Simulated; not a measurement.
**Hf_Al (−1) in a 54-atom cell of AlN (F-43m)**

Aim: the structure, spin and electronic states of Hf_Al in AlN (F-43m) with charge −1. The model is a cell of 54 host atoms with 1 Al taken out and 1 Hf put in.

Calculated with an electronic-structure code; plane-wave PAW DFT, r2SCAN; relaxation and single points of a defect supercell at fixed charge in a uniform background.

## (1) The starting structure

The cell holds 54 atoms: 26 Al, 27 N and 1 Hf. Its edges and angles: a = 9.270 Å, b = 9.270 Å, c = 9.270 Å, α = 60.0°, β = 60.0°, γ = 60.0°. It derives from AlN (space group F-43m). Nearest the centre at fractional (0.333, 0.667, 0.667): Hf35 at 0.00 Å, N30 at 1.89 Å, N34 at 1.89 Å, N18 at 1.89 Å, N36 at 1.89 Å, Al25 at 3.09 Å, Al17 at 3.09 Å, Al5 at 3.09 Å. The cell carries charge −1.

Coordinates:

```xyz
54
Lattice="0.0000 6.5546 6.5546 6.5546 0.0000 6.5546 6.5546 6.5546 0.0000" Properties=species:S:1:pos:R:3 pbc="T T T"
Al    0.0000    0.0000    0.0000
N     1.0924    1.0924    1.0924
Al    2.1849    2.1849    0.0000
N     3.2773    3.2773    1.0924
Al    4.3698    4.3698    0.0000
N     5.4622    5.4622    1.0924
Al    2.1849    0.0000    2.1849
N     3.2773    1.0924    3.2773
Al    4.3698    2.1849    2.1849
N     5.4622    3.2773    3.2773
Al    6.5546    4.3698    2.1849
N     7.6471    5.4622    3.2773
Al    4.3698    0.0000    4.3698
N     5.4622    1.0924    5.4622
Al    6.5546    2.1849    4.3698
N     7.6471    3.2773    5.4622
Al    8.7395    4.3698    4.3698
N     9.8320    5.4622    5.4622
Al    0.0000    2.1849    2.1849
N     1.0924    3.2773    3.2773
Al    2.1849    4.3698    2.1849
N     3.2773    5.4622    3.2773
Al    4.3698    6.5546    2.1849
N     5.4622    7.6471    3.2773
Al    2.1849    2.1849    4.3698
N     3.2773    3.2773    5.4622
Al    4.3698    4.3698    4.3698
N     5.4622    5.4622    5.4622
Al    6.5546    6.5546    4.3698
N     7.6471    7.6471    5.4622
Al    4.3698    2.1849    6.5546
N     5.4622    3.2773    7.6471
Al    6.5546    4.3698    6.5546
N     7.6471    5.4622    7.6471
Hf    8.7395    6.5546    6.5546
N     9.8320    7.6471    7.6471
Al    0.0000    4.3698    4.3698
N     1.0924    5.4622    5.4622
Al    2.1849    6.5546    4.3698
N     3.2773    7.6471    5.4622
Al    4.3698    8.7395    4.3698
N     5.4622    9.8320    5.4622
Al    2.1849    4.3698    6.5546
N     3.2773    5.4622    7.6471
Al    4.3698    6.5546    6.5546
N     5.4622    7.6471    7.6471
Al    6.5546    8.7395    6.5546
N     7.6471    9.8320    7.6471
Al    4.3698    4.3698    8.7395
N     5.4622    5.4622    9.8320
Al    6.5546    6.5546    8.7395
N     7.6471    7.6471    9.8320
Al    8.7395    8.7395    8.7395
N     9.8320    9.8320    9.8320
```

The host's dielectric constants go in as inputs: 4.64 for the electrons alone, 8.52 with the ions, computed on the host (DFPT, PBEsol, on the r2SCAN cell), and a cell off the functional's own equilibrium shifts the ionic part.

The cell's shortest repeat is 9.3 Å.

The total moment is held at 2 μB.

## (2) Geometry, r2SCAN

Random displacements of about 0.05 Å break the site symmetry at the start, so that the relaxation can reach a distorted minimum if there is one. Forces are taken at one point at (¼, ¼, ¼). The cell holds 1 electron more than the neutral one, with a uniform background that keeps it neutral on the whole. The moment is locked at 2 μB to get this spin state; other moments, where tried, are runs of their own.

Contents of qm1_M2.relax/input.yaml:

```yaml
crystal:
  lattice:
    - [0.0, 6.55463774, 6.55463774]
    - [6.55463774, 0.0, 6.55463774]
    - [6.55463774, 6.55463774, 0.0]
  atoms:
    - { symbol: Al, position: [0.0, 0.0, 0.0] }
    - { symbol: "N", position: [0.08333333, 0.08333333, 0.08333333] }
    - { symbol: Al, position: [0.0, 0.0, 0.33333333] }
    - { symbol: "N", position: [0.08333333, 0.08333333, 0.41666667] }
    - { symbol: Al, position: [0.0, 0.0, 0.66666667] }
    - { symbol: "N", position: [0.08333333, 0.08333333, 0.75] }
    - { symbol: Al, position: [0.0, 0.33333333, 0.0] }
    - { symbol: "N", position: [0.08333333, 0.41666667, 0.08333333] }
    - { symbol: Al, position: [0.0, 0.33333333, 0.33333333] }
    - { symbol: "N", position: [0.08333333, 0.41666667, 0.41666667] }
    - { symbol: Al, position: [0.0, 0.33333333, 0.66666667] }
    - { symbol: "N", position: [0.08333333, 0.41666667, 0.75] }
    - { symbol: Al, position: [0.0, 0.66666667, 0.0] }
    - { symbol: "N", position: [0.08333333, 0.75, 0.08333333] }
    - { symbol: Al, position: [0.0, 0.66666667, 0.33333333] }
    - { symbol: "N", position: [0.08333333, 0.75, 0.41666667] }
    - { symbol: Al, position: [0.0, 0.66666667, 0.66666667] }
    - { symbol: "N", position: [0.08333333, 0.75, 0.75] }
    - { symbol: Al, position: [0.33333333, 0.0, 0.0] }
    - { symbol: "N", position: [0.41666667, 0.08333333, 0.08333333] }
    - { symbol: Al, position: [0.33333333, 0.0, 0.33333333] }
    - { symbol: "N", position: [0.41666667, 0.08333333, 0.41666667] }
    - { symbol: Al, position: [0.33333333, 0.0, 0.66666667] }
    - { symbol: "N", position: [0.41666667, 0.08333333, 0.75] }
    - { symbol: Al, position: [0.33333333, 0.33333333, 0.0] }
    - { symbol: "N", position: [0.41666667, 0.41666667, 0.08333333] }
    - { symbol: Al, position: [0.33333333, 0.33333333, 0.33333333] }
    - { symbol: "N", position: [0.41666667, 0.41666667, 0.41666667] }
    - { symbol: Al, position: [0.33333333, 0.33333333, 0.66666667] }
    - { symbol: "N", position: [0.41666667, 0.41666667, 0.75] }
    - { symbol: Al, position: [0.33333333, 0.66666667, 0.0] }
    - { symbol: "N", position: [0.41666667, 0.75, 0.08333333] }
    - { symbol: Al, position: [0.33333333, 0.66666667, 0.33333333] }
    - { symbol: "N", position: [0.41666667, 0.75, 0.41666667] }
    - { symbol: Hf, position: [0.33333333, 0.66666667, 0.66666667] }
    - { symbol: "N", position: [0.41666667, 0.75, 0.75] }
    - { symbol: Al, position: [0.66666667, 0.0, 0.0] }
    - { symbol: "N", position: [0.75, 0.08333333, 0.08333333] }
    - { symbol: Al, position: [0.66666667, 0.0, 0.33333333] }
    - { symbol: "N", position: [0.75, 0.08333333, 0.41666667] }
    - { symbol: Al, position: [0.66666667, 0.0, 0.66666667] }
    - { symbol: "N", position: [0.75, 0.08333333, 0.75] }
    - { symbol: Al, position: [0.66666667, 0.33333333, 0.0] }
    - { symbol: "N", position: [0.75, 0.41666667, 0.08333333] }
    - { symbol: Al, position: [0.66666667, 0.33333333, 0.33333333] }
    - { symbol: "N", position: [0.75, 0.41666667, 0.41666667] }
    - { symbol: Al, position: [0.66666667, 0.33333333, 0.66666667] }
    - { symbol: "N", position: [0.75, 0.41666667, 0.75] }
    - { symbol: Al, position: [0.66666667, 0.66666667, 0.0] }
    - { symbol: "N", position: [0.75, 0.75, 0.08333333] }
    - { symbol: Al, position: [0.66666667, 0.66666667, 0.33333333] }
    - { symbol: "N", position: [0.75, 0.75, 0.41666667] }
    - { symbol: Al, position: [0.66666667, 0.66666667, 0.66666667] }
    - { symbol: "N", position: [0.75, 0.75, 0.75] }
  host:
    repeats: [3, 3, 3]
    atoms:
      - { symbol: Al, position: [0.0, 0.0, 0.0] }
      - { symbol: "N", position: [0.25, 0.25, 0.25] }
total_charge: -1
basis:
  ecutwfc: 500
  xc_grid: 2
hamiltonian:
  xc: r2scan
kpoints:
  mp_grid: { grid: [1, 1, 1], shift: [0.25, 0.25, 0.25] }
magnetization:
  spin_polarized: true
  initial_magnetization: 2
  spin_locking: { lock_magnetization: hard }
scf:
  occupations: { method: fixed }
  max_iter: 100
output:
  forces: true
  charged_corrections:
    epsilon: 4.64
    static_epsilon: 8.52
    defect_position: [0.333333, 0.666667, 0.666667]
relax:
  f_tol: 0.02
  max_steps: 80
  random_displacement: { amplitude: 0.05, seed: 5152 }
checkpoint:
  write: "../qm1_M2.relax.run"
  compress: false
  write_wavefunctions: true
  write_every: 100000
```

Launch:

```
$ dft run input.yaml --threads 4 --pin off --max-ram 7536MiB --backend cpu --events-out ev --progress --plain --runs-dir out
```

Numbers of over 12 decimals in the logs are rounded to 6 here.

What it wrote:

```text
[... repeated set-up lines and file paths are left out, and long positions are rounded to six places ...]
Warning: This run holds its total moment fixed (magnetization.spin_locking.lock_magnetization: hard) and mixes its density by anderson or broyden (scf.mixing.algorithm, typed or taken by auto). [...]
Engine: dft, aarch64-unknown-linux-gnu
Pseudopotentials: kind: paw
Pseudopotential: Al, paw, valence charge 3, recommended cutoff 500 eV (meta_gga), Al.paw
Pseudopotential: N, paw, valence charge 5, recommended cutoff 500 eV (meta_gga), N.paw
Pseudopotential: Hf, paw, valence charge 26, recommended cutoff 500 eV (meta_gga), Hf.paw
Functional definition: r2SCAN
  parameter k0 = 0.174
  parameter k1 = 0.065
  parameter a1 = 4.9479
  exchange = r2scan_x(k0 = k0, k1 = k1, a1 = a1)
  correlation = r2scan_c
Crystal: 54 atoms, lattice volume = 563.217 Å³
Basis set: ecut = 500 eV, 14331 PW (Γ), exchange–correlation on 144×144×144 points (8 copies of the dense FFT grid, shifted against one another)
Bands: 175, of which v1, the nominal top of the filled ones, is band 120 counted from 1 (119 counted from 0)
Symmetry: 1 space group operations
k-points: 1
Non-local potential: Al, projectors of the file, l = 0: 2, l = 1: 2, l = 2: 1
Non-local potential: N, projectors of the file, l = 0: 2, l = 1: 2, l = 2: 1
Non-local potential: Hf, projectors of the file, l = 0: 3, l = 1: 2, l = 2: 2, l = 3: 3
PAW form: soft (Blöchl's): semilocal exchange-correlation on the pseudo side does not see the compensation charge
PAW frozen core: Al, regenerated for the run's functional (the file was generated under x = pbe(κ = 0.804, μ = 0.219515), c = pbe(β = 0.066725))
PAW frozen core: N, regenerated for the run's functional (the file was generated under x = pbe(κ = 0.804, μ = 0.219515), c = pbe(β = 0.066725))
PAW frozen core: Hf, regenerated for the run's functional (the file was generated under x = pbe(κ = 0.804, μ = 0.219515), c = pbe(β = 0.066725))
PAW one-centre angular grid: Al, 302 points (default); XC on 160 Gauss nodes
PAW one-centre angular grid: N, 302 points (default); XC on 160 Gauss nodes
PAW one-centre angular grid: Hf, 974 points (default); XC on 160 Gauss nodes
Initial density: superposition of atomic densities (chi_scale 0.1, normalization cell, long waves kept (reshape's long-wave potential 0.44 eV rms))
Starting moments: Σ|m| = 2 μB on 54 of 54 sites
Initial wavefunctions: pseudopotential atomic-orbital guess
Functional: x = r2scan, c = r2scan; τ floored in thin density (d = 2e-4 eV/Å³)
SCF iter   1: F=—  HF=-40280.191777 eV  |F-HF|=—  |Δ(HF+E_count)|=         —  Δρ=7.17e-2 (↑7.17e-2 ↓6.58e-2)  dr2=1.80e2  dr2_τ=4.41e0  dr2_m=6.46e-1  M=2.000 μB ∫|m|=2.019 μB  β_m=1.20  ethr=3.10e-3  ⟨swp⟩=4.0  Hψ=1174  notcnv=0  defer=102
preconditioner: auto → Resta (q_TF=auto, 2.367 Å⁻¹)  ε∞=3.3  [insulator: Δε(μ)=1.146 eV  Ē_g=15.730 eV  n_scr=136 (ndim 8)  ℏωp=23.8 eV  f_vac=0.000  ε∞_Penn≈3.3]
spin=Collinear: Resta preconditioning applied to the charge; magnetization (m = ρ↑ − ρ↓) channel mixes plain (no charge-response kernel on spin).
SCF iter   2: F=—  HF=-40245.952750 eV  |F-HF|=—  |Δ(HF+E_count)|=    3.42e1  Δρ=3.88e-2 (↑3.60e-2 ↓3.88e-2)  dr2=5.42e1  dr2_τ=3.50e-1  dr2_m=6.21e-2  M=2.000 μB ∫|m|=2.087 μB  β_m=1.20  ethr=3.10e-3  ⟨swp⟩=3.0  Hψ=624  notcnv=0  defer=103  κ⁻¹=1.0e0(r=1)
SCF iter   3: F=—  HF=-40239.346948 eV  |F-HF|=—  |Δ(HF+E_count)|=    6.61e0  Δρ=2.07e-2 (↑2.07e-2 ↓1.77e-2)  dr2=4.85e0  dr2_τ=1.32e-1  dr2_m=2.97e-1  M=2.000 μB ∫|m|=2.227 μB  β_m=1.20  ethr=3.10e-3  ⟨swp⟩=3.0  Hψ=630  notcnv=0  defer=104  κ⁻¹=7.9e-2(r=2)
SCF iter   4: F=—  HF=-40240.322549 eV  |F-HF|=—  |Δ(HF+E_count)|=   9.76e-1  Δρ=1.37e-2 (↑1.37e-2 ↓1.36e-2)  dr2=2.68e0  dr2_τ=2.99e-2  dr2_m=7.54e-3  M=2.000 μB ∫|m|=2.136 μB  β_m=1.20  ethr=2.02e-3  ⟨swp⟩=2.0  Hψ=617  notcnv=0  defer=99  κ⁻¹=7.6e-3(r=3)
SCF iter   5: F=—  HF=-40240.539236 eV  |F-HF|=—  |Δ(HF+E_count)|=   2.17e-1  Δρ=6.73e-3 (↑6.59e-3 ↓6.73e-3)  dr2=6.03e-1  dr2_τ=1.07e-2  dr2_m=5.43e-3  M=2.000 μB ∫|m|=2.214 μB  β_m=1.20  ethr=1.12e-3  ⟨swp⟩=2.5  Hψ=559  notcnv=0  defer=104  κ⁻¹=2.5e-3(r=4)
SCF iter   6: F=—  HF=-40240.634632 eV  |F-HF|=—  |Δ(HF+E_count)|=   9.54e-2  Δρ=2.62e-3 (↑2.44e-3 ↓2.62e-3)  dr2=1.20e-1  dr2_τ=1.40e-3  dr2_m=3.18e-3  M=2.000 μB ∫|m|=2.179 μB  β_m=1.20  ethr=2.51e-4  ⟨swp⟩=2.0  Hψ=551  notcnv=0  defer=106  κ⁻¹=8.9e-4(r=5)
SCF iter   7: F=—  HF=-40240.645716 eV  |F-HF|=—  |Δ(HF+E_count)|=   1.11e-2  Δρ=1.28e-3 (↑1.28e-3 ↓1.07e-3)  dr2=4.54e-2  dr2_τ=2.30e-4  dr2_m=3.78e-4  M=2.000 μB ∫|m|=2.167 μB  β_m=1.20  ethr=4.98e-5  ⟨swp⟩=3.5  Hψ=427  notcnv=0  defer=106  κ⁻¹=1.5e-4(r=6)
SCF iter   8: F=—  HF=-40240.648306 eV  |F-HF|=—  |Δ(HF+E_count)|=   2.59e-3  Δρ=9.00e-4 (↑9.00e-4 ↓7.80e-4)  dr2=2.87e-2  dr2_τ=9.68e-5  dr2_m=1.55e-4  M=2.000 μB ∫|m|=2.175 μB  β_m=1.20  ethr=1.89e-5  ⟨swp⟩=3.5  Hψ=420  notcnv=0  defer=106  κ⁻¹=3.2e-5(r=7)
SCF iter   9: F=—  HF=-40240.649395 eV  |F-HF|=—  |Δ(HF+E_count)|=   1.09e-3  Δρ=4.62e-4 (↑3.95e-4 ↓4.62e-4)  dr2=6.57e-3  dr2_τ=2.58e-5  dr2_m=6.57e-5  M=2.000 μB ∫|m|=2.176 μB  β_m=1.20  ethr=1.20e-5  ⟨swp⟩=3.5  Hψ=501  notcnv=0  defer=106  κ⁻¹=7.4e-6(r=8)
[...]
relax step   6: F+E_penalty+E_count = -40244.23222595 eV  Δ(F+E_penalty+E_count) = -1.426e-3 eV  max|allowed force component| = 2.498e-2 eV/Å  Δτ_max = 0.0060 Å  (7 SCF iters, dr2 threshold 4.40e-7 eV, accepted)
[...]
relax step   7: F+E_penalty+E_count = -40244.23234394 eV  Δ(F+E_penalty+E_count) = -1.180e-4 eV  max|allowed force component| = 6.242e-3 eV/Å  Δτ_max = 0.0018 Å  (6 SCF iters, accepted)
NSCF: frozen V_eff on 1 k-points
the band table was solved once a step of the walk had ended and its energy, with any forces and stress, was formed, with the checks that follow a solve (1957 applications of the Hamiltonian). They found nothing against the state; [...]
iter 1 solved again at ethr=1.51e-11 eV; its pass at ethr=3.10e-3 eV (dr2=3.62e-8 eV) is discarded
SCF iter   1: F=—  HF=-40244.232344 eV  |F-HF|=—  |Δ(HF+E_count)|=         —  Δρ=1.53e-6 (↑1.50e-6 ↓1.53e-6)  dr2=3.63e-8  dr2_τ=4.31e-10  dr2_m=3.48e-10  M=2.000 μB ∫|m|=2.097 μB  β_m=1.20  ethr=1.51e-11  ⟨swp⟩=1.0  Hψ=978  notcnv=0
SCF iter   2: F=-40244.232344 eV  HF=-40244.232344 eV  |F-HF|=7.31e-9  |Δ(HF+E_count)|=   5.54e-9  Δρ=1.07e-6 (↑1.07e-6 ↓1.07e-6)  dr2=1.80e-8  dr2_τ=1.84e-10  dr2_m=1.13e-11  M=2.000 μB ∫|m|=2.097 μB  ethr=1.51e-11  ⟨swp⟩=2.5  Hψ=600  notcnv=0
SCF 8 converged in 2 iterations: F = -40244.232344 eV  dr2 = 1.80e-8
NSCF: frozen V_eff on 1 k-points
the band table was solved once a step of the walk had ended and its energy, with any forces and stress, was formed, with the checks that follow a solve (1346 applications of the Hamiltonian). They found nothing against the state; [...]
SCF converged after 2 iterations
Stability not checked: this state was not tested for a lower state beside it, because the mixer in use, unlike msr1, does not test its closes by its own steps (another_mixer; see scf.mixing.algorithm and scf.lower_state_search)
Magnetization: 2.0000 μB (121.0000 up, 119.0000 down)
Absolute magnetization: 2.1054 μB (∫|ρ↑−ρ↓|, with the PAW one-centre terms)
Spin contamination: 0.0066 ħ² per cell (⟨S²⟩ above its minimum at these occupations)
Per-site moments (μB) at R_I (Å): [(0.00260695, 0.773441), (0.00173336, 0.777369), (0.00147387, 0.771860), [... 51 left out ...]
Free energy (F): -40244.232344 eV
Harris-Foulkes:  -40244.232344 eV  (|F-HF|=7.31e-9)
Internal energy: -40244.232344 eV  (E = F + TS)
E sigma→0 (E₀):  -40244.232344 eV
Fermi energy:    11.100520 (↑ 11.100520, ↓ 7.276155) eV
--- Per-component energies (eV) ---
  E_band       = 199.490114
  E_kinetic    = 4776.770289
  E_local      = -14884.937080  (includes V_loc(G=0)·N_el)
  E_nonlocal   = 213.479647
  E_hartree    = 6313.765475
  E_xc         = -2930.739030
  E_vxc        = -3500.462537  (∫ρ·V_xc dr)
  E_paw        = -22751.460863  (= ΣΔE_a)
  E_vpaw       = 780.361644  (= ΣTr[D̂ρ^β])
  E_aug_tail   = 0.000452  (compensation charges beyond the density's cutoff)
  E_vtau       = 186.745253  (kinetic-family band-sum trace: ∫τ·v_τ [+ j·A + Jᵃ·Aᵃ] dr)
  E_ewald      = -10979.071701
  E_core_change = -2.039531  (= ΣΔE_core)
  E_smearing   = -0.000000  (= −TS)
  E_closure    = -0.000000  (closes the sum)
  E_deformation_potential = -17.838232  (in the stress; not in F)
  Σ components = -40244.232344   (vs F -40244.232344, Δ=0.00e0)
--- Forces (eV/Å), atoms counted from 1 ---
  atom   1  Al    -0.00143629     0.00101410     0.00105094
  atom   2  N      0.00114224    -0.00125275    -0.00038848
  [... 14 atoms left out ...]
  atom  17  Al    -0.00015778    -0.00101391    -0.00031170
  atom  18  N     -0.00110200     0.00236922     0.00515517
  [... 10 atoms left out ...]
  atom  29  Al     0.00025100    -0.00033993     0.00230099
  atom  30  N      0.00043992     0.00265494     0.00217936
  [... 2 atoms left out ...]
  atom  33  Al     0.00362119     0.00266257     0.00126733
  atom  34  N     -0.00106912    -0.00336501     0.00588233
  atom  35  Hf    -0.00386170    -0.00519063    -0.00525023
  atom  36  N      0.00198881     0.00234786     0.00406894
  [... 14 atoms left out ...]
  atom  51  Al     0.00424859     0.00108960    -0.00345881
  [... 1 atom left out ...]
  atom  53  Al     0.00191232    -0.00300298    -0.00241022
  [... 1 atom left out ...]
  max |Σ_I F_I| component: 5.35e-2 eV/Å
--- Charged-cell corrections in eV (Makov–Payne, q = -1.000 e, ε = 8.520) ---
  F (periodic)     = -40244.232344  (uncorrected; the corrections below are reported, never added to it)
  E_corr1          = +0.295549  (monopole, q²α_M/2εL)
  F Makov-Payne    = -40243.936795  (F + E_corr1; no measured alignment; for a localised charge, not one spread in a band: unchecked)
  no potential alignment in this run, which stands beside a crystal: run the host's input off dft write-host-input, and read the two finished runs by dft place-levels (neither reads a slab, a wire or a sheet, whose cell leaves a vacuum)
--- Band table (eV) ---
  k-point 0 ↑: bands = ["-53.5294", "-21.9351", "-21.8340", "-21.7307", [... 167 left out ...] "18.7401", "18.8506", "18.9227", "19.0407"]
  k-point 0 ↓: bands = ["-53.3717", "-21.8172", "-21.6366", "-21.3927", [... 167 left out ...] "18.7770", "18.9952", "19.1042", "19.1224"]
--- Relaxed structure (7 steps of the walk, 7 accepted, 0 SCFs on fresh bases) ---
  F+E_penalty+E_count = -40244.23234394 eV   max|allowed force component| = 6.242e-3 eV/Å
  atoms:
    - { symbol: Al, position: [-0.001108, 0.001956, 0.001043] }
    - { symbol: N, position: [0.084504, 0.083727, 0.082747] }
    [... 14 atoms left out ...]
    - { symbol: Al, position: [-0.004884, 0.667206, 0.666221] }
    - { symbol: N, position: [0.057052, 0.757793, 0.756913] }
    [... 10 atoms left out ...]
    - { symbol: Al, position: [0.335662, 0.328339, 0.664624] }
    - { symbol: N, position: [0.427378, 0.397979, 0.748473] }
    [... 2 atoms left out ...]
    - { symbol: Al, position: [0.335636, 0.665554, 0.327433] }
    - { symbol: N, position: [0.427353, 0.749328, 0.397166] }
    - { symbol: Hf, position: [0.324259, 0.676440, 0.675591] }
    - { symbol: N, position: [0.429925, 0.756843, 0.755960] }
    [... 14 atoms left out ...]
    - { symbol: Al, position: [0.671990, 0.665655, 0.327314] }
    [... 1 atom left out ...]
    - { symbol: Al, position: [0.672331, 0.667066, 0.666064] }
    [... 1 atom left out ...]
```

Run time: 2.6 min. Hardware: 4 threads of Arm Neoverse V1, shared host; peak memory 2 GiB.

Step by step:

```tsv
step	energy less that of the first step (eV)	largest force component (eV/Å)
1	0.0000	4.4543
2	-2.5982	1.8756
3	-3.2708	2.6758
4	-3.5482	0.9005
5	-3.5808	0.0839
6	-3.5823	0.0250
7	-3.5824	0.0062
```

The atoms that moved most (Å, from the sites as typed, ahead of the random displacement, the mean shift of all atoms taken out):

```tsv
atom	dx	dy	dz	length
N18	0.099	-0.127	-0.127	0.205
N36	0.086	0.126	0.126	0.198
N30	-0.130	0.060	-0.058	0.155
N34	-0.130	-0.058	0.060	0.154
Hf35	0.125	-0.001	-0.001	0.125
Al31	-0.020	-0.012	-0.054	0.059
Al23	-0.020	-0.054	-0.013	0.059
N6	0.058	-0.003	0.002	0.058
```

The largest force component ends at 0.0062 eV/Å, within the tolerance of 0.02 eV/Å. The energy fell by 3.58 eV, counted from the randomly displaced start.

Neighbours of Hf35 at the end:

```tsv
atom	distance (Å)
N36	2.021
N18	2.026
N34	2.113
N30	2.114
Al31	2.981
Al23	2.981
Al13	2.984
Al5	2.984
```

(Continued in part 2 of 2.)

[Logs are printed without paths, hosts, clocks, repeated set-up lines and the standing remarks that a program may print on its own settings, such as how far it seeks lower states.]

[Hosts, paths, dates, database ids (printed as entryN), source tags and the programs' standing remarks are cut or masked in the printed files.]

[A defect's name tells the site on which it was built; relaxed atoms can leave that site.]

[For some hosts the program warned that the k-mesh of the response run may be too coarse for force constants and the static dielectric constant; such warnings are not shown here.]
